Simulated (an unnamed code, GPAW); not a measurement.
# Accuracy in the optics of ZnBr2 (model structure), part 2 of 2

Aim: to see which settings the spectrum of ZnBr2 (model structure) depends on. The structure is a model built here, which may or may not match a known phase. The cell is first relaxed with the unnamed code.

GPAW 26.7.0; DFT, LDA, plane-wave PAW (GPAW data sets), scalar-relativistic, RPA, optical limit.

So far. Step 3 (Ground state): There is a gap, 3.50 eV on this mesh (points off the mesh can give less), so no carriers' term is needed. Step 6 (Tetrahedron sum): The static polarisability goes from 1.77 to 1.66 Å.

## Step 8: Broadening, 0.3 eV

Only the lines' width or shape changes, not the transitions.

This step: DFT, LDA, plane-wave PAW (GPAW data sets), scalar-relativistic, RPA, optical limit (GPAW 26.7.0).

df.py

```python
from gpaw.response.df import DielectricFunction

df = DielectricFunction('full.gpw', frequencies={'type': 'nonlinear', 'domega0': 0.03, 'omega2': 8},
                        ecut=30,
                        eta=0.3,
                        nbands=50,
                        truncation='2D',
                        txt='df.txt')
for direction in ['x']:
    df.get_polarizability(xc='RPA', direction=direction, filename=f'df_{direction}.csv')
```

Run with:

```sh
$ OMP_NUM_THREADS=1 python df.py
```

Numbers of over 12 decimals in the logs are rounded to 6 here.

What it wrote:

```text
Using integrator: PointIntegrator
NonLinearFrequencyDescriptor(from 0.000 to 37.002 eV, 424 points)
Nonperiodic BCs:  [False False  True]
Using integrator: PointIntegrator
NonLinearFrequencyDescriptor(from 0.000 to 37.002 eV, 424 points)
Nonperiodic BCs:  [False False  True]

Calculating chi0 body with:
    Ground state adapter containing:
    Number of spins: 1
    Number of kpoints: 576
    Number of irreducible kpoints: 61
    Number of completely occupied states: 13
    Number of partially occupied states: 13

    Linear response parametrization:
    q_c: [0.0, 0.0, 0.0]
[...]
Calculating chi0 optical extensions with:
    Ground state adapter containing:
    Number of spins: 1
    Number of kpoints: 576
    Number of irreducible kpoints: 61
    Number of completely occupied states: 13
    Number of partially occupied states: 13

    Linear response parametrization:
    Number of frequency points: 424
    Planewave cutoff: 30.0
    Number of bands: 50
    Number of planewaves: 95
    Broadening (eta): 0.3
Integrating chi0 head and wings.

Symmetries of q_c:
    Direct symmetries (Uq -> q): 12
    Indirect symmetries (TUq -> q): 0
In total 12 allowed symmetries.

61 groups of equivalent kpoints. 89.409722% reduction.

Integral kind: spectral function wings
```

Read-outs, printed or worked out from the files:

- static polarisability along x: 1.763 Å
- strongest absorbance peak: 6.498 eV
- peak absorbance: 12.17 %

The absorbance of the free sheet has structure finer than the step of the table below, so its rows give means over 0.5 eV, whole bins alone (the curve runs from 0 to 17.8 eV). Peaks (eV: height): base run 5.61: 14.3, 6.55: 18.1, 6.87: 12.6, 7.61: 11.2, 8.15: 12.6, 9.48: 11.9; broadening, 0.3 eV 6.49: 12.2.

The runs together. The absorbance of the free sheet by photon energy; means over each step:

```
photon energy (eV)  base run (%)  broadening, 0.3 eV (%)
               0.5        6.9e-4                 0.00413
               1.0       0.00274                  0.0163
               1.5       0.00663                  0.0395
               2.0        0.0134                  0.0794
               2.5        0.0254                   0.150
               3.0        0.0501                   0.290
               3.5         0.159                   0.668
               4.0          1.79                    1.87
               4.5          3.08                    3.38
               5.0          5.18                    5.66
               5.5          11.8                    9.15
               6.0          9.84                    10.2
               6.5          14.4                    11.8
               7.0          10.2                    10.4
               7.5          10.0                    9.91
               8.0          10.9                    10.3
               8.5          9.81                    9.77
               9.0          8.76                    9.30
               9.5          11.3                    10.1
              10.0          9.62                    9.68
              10.5          9.90                    9.38
              11.0          8.42                    8.49
              11.5          7.84                    7.77
              12.0          6.91                    7.19
              12.5          7.20                    6.98
              13.0          6.39                    6.44
              13.5          5.54                    5.95
              14.0          6.14                    5.94
              14.5          5.70                    5.58
              15.0          4.62                    4.88
              15.5          4.21                    4.44
              16.0          3.89                    4.13
              16.5          3.90                    3.94
              17.0          3.26                    3.60
              17.5          3.30                    3.47
```

The static polarisability hardly moves (1.766 to 1.763 Å).

## Step 9: Local-field cutoff, 130 eV

Local fields come from the short-wavelength part of the response; the cutoff sets how many plane waves describe it.

df.py

```python
from gpaw.response.df import DielectricFunction

df = DielectricFunction('full.gpw', frequencies={'type': 'nonlinear', 'domega0': 0.03, 'omega2': 8},
                        ecut=130,
                        eta=0.05,
                        nbands=50,
                        truncation='2D',
                        txt='df.txt')
for direction in ['z']:
    df.get_polarizability(xc='RPA', direction=direction, filename=f'df_{direction}.csv')
```

Run with:

```sh
$ OMP_NUM_THREADS=1 python df.py
```

What it wrote:

```text
Using integrator: PointIntegrator
NonLinearFrequencyDescriptor(from 0.000 to 37.002 eV, 424 points)
Nonperiodic BCs:  [False False  True]
Using integrator: PointIntegrator
NonLinearFrequencyDescriptor(from 0.000 to 37.002 eV, 424 points)
Nonperiodic BCs:  [False False  True]

Calculating chi0 body with:
    Ground state adapter containing:
    Number of spins: 1
    Number of kpoints: 576
    Number of irreducible kpoints: 61
    Number of completely occupied states: 13
    Number of partially occupied states: 13

    Linear response parametrization:
    q_c: [0.0, 0.0, 0.0]
[...]
Calculating chi0 optical extensions with:
    Ground state adapter containing:
    Number of spins: 1
    Number of kpoints: 576
    Number of irreducible kpoints: 61
    Number of completely occupied states: 13
    Number of partially occupied states: 13

    Linear response parametrization:
    Number of frequency points: 424
    Planewave cutoff: 130.0
    Number of bands: 50
    Number of planewaves: 737
    Broadening (eta): 0.05
Integrating chi0 head and wings.

Symmetries of q_c:
    Direct symmetries (Uq -> q): 12
    Indirect symmetries (TUq -> q): 0
In total 12 allowed symmetries.

61 groups of equivalent kpoints. 89.409722% reduction.

Integral kind: spectral function wings
```

The Im polarisability per area has structure finer than the step of the table below, so its rows give means over 0.5 eV, whole bins alone (the curve runs from 0 to 17.8 eV). Peaks (eV: height): base run 10.95: 0.228; local-field cutoff, 130 eV 8.70: 0.156, 11.03: 0.233.

The runs together. Table of Im polarisability per area by photon energy; means over each step:

```
photon energy (eV)  base run (Å)  local-field cutoff, 130 eV (Å)
               0.5        7.0e-5                          6.9e-5
               1.0        1.4e-4                          1.4e-4
               1.5        2.2e-4                          2.1e-4
               2.0        3.0e-4                          3.0e-4
               2.5        3.9e-4                          3.9e-4
               3.0        5.1e-4                          5.0e-4
               3.5        6.7e-4                          6.5e-4
               4.0        9.7e-4                          9.3e-4
               4.5       0.00228                         0.00202
               5.0        0.0135                          0.0115
               5.5        0.0237                          0.0222
               6.0        0.0218                          0.0218
               6.5        0.0136                          0.0134
               7.0        0.0498                          0.0438
               7.5        0.0659                          0.0661
               8.0        0.0800                          0.0775
               8.5         0.105                           0.103
               9.0        0.0957                          0.0966
               9.5         0.116                           0.111
              10.0         0.153                           0.149
              10.5         0.176                           0.174
              11.0         0.204                           0.210
              11.5         0.145                           0.154
              12.0         0.120                           0.123
              12.5         0.135                           0.137
              13.0         0.193                           0.195
              13.5         0.205                           0.211
              14.0         0.269                           0.275
              14.5         0.303                           0.304
              15.0         0.315                           0.314
              15.5         0.402                           0.401
              16.0         0.416                           0.417
              16.5         0.425                           0.428
              17.0         0.424                           0.426
              17.5         0.553                           0.549
```

## Step 10: Runs side by side

Missteps, static runs and runs along another axis are left out of this table.

The series side by side:

```
no.                       run  static polarisability along x (Å)
  1  dielectric function, RPA                              1.766
  2           tetrahedron sum                              1.659
  3        broadening, 0.3 eV                              1.763
```

## Step 11: Summary of results

| Quantity | Value |
| --- | --- |
| static polarisability along x | 1.77 Å |

What this shows: The static polarisability, missteps apart, moves most in “tetrahedron sum” (-6 %). It changes by under 1 % in “broadening, 0.3 eV”. On the mesh the gap is 3.39 eV and the least direct gap 3.64 eV, so on this mesh the band edges lie at different points. Across the runs of step 10 the static polarisability along x runs from 1.66 Å (tetrahedron sum) to 1.77 Å (dielectric function, RPA). Excitons and phonon-assisted transitions are missing; LDA gaps are as a rule too small, which pulls the onset down and the polarisability up. The curves end at 18 eV, about where the summed bands run out. GPAW gives the polarisability directly, with the Coulomb interaction cut off across the sheet. In this version of GPAW the matrix elements of the optical limit are incomplete, which can lower ε − 1 by up to a tenth where first-row anions or d states rule, and shift it by more in d metals. In the base run the sum runs over mesh points 0.08 Å⁻¹ apart with no interpolation, so peaks are partly noise of the mesh and static values carry its error.

[Machine, clock and banner lines and Python warnings are left out of the logs.]

[Logs are printed without paths, hosts, clocks, repeated set-up lines and the standing remarks that a program may print on its own settings, such as how far it seeks lower states.]

[Hosts, paths, dates, database ids (printed as entryN), source tags and the programs' standing remarks are cut or masked in the printed files.]
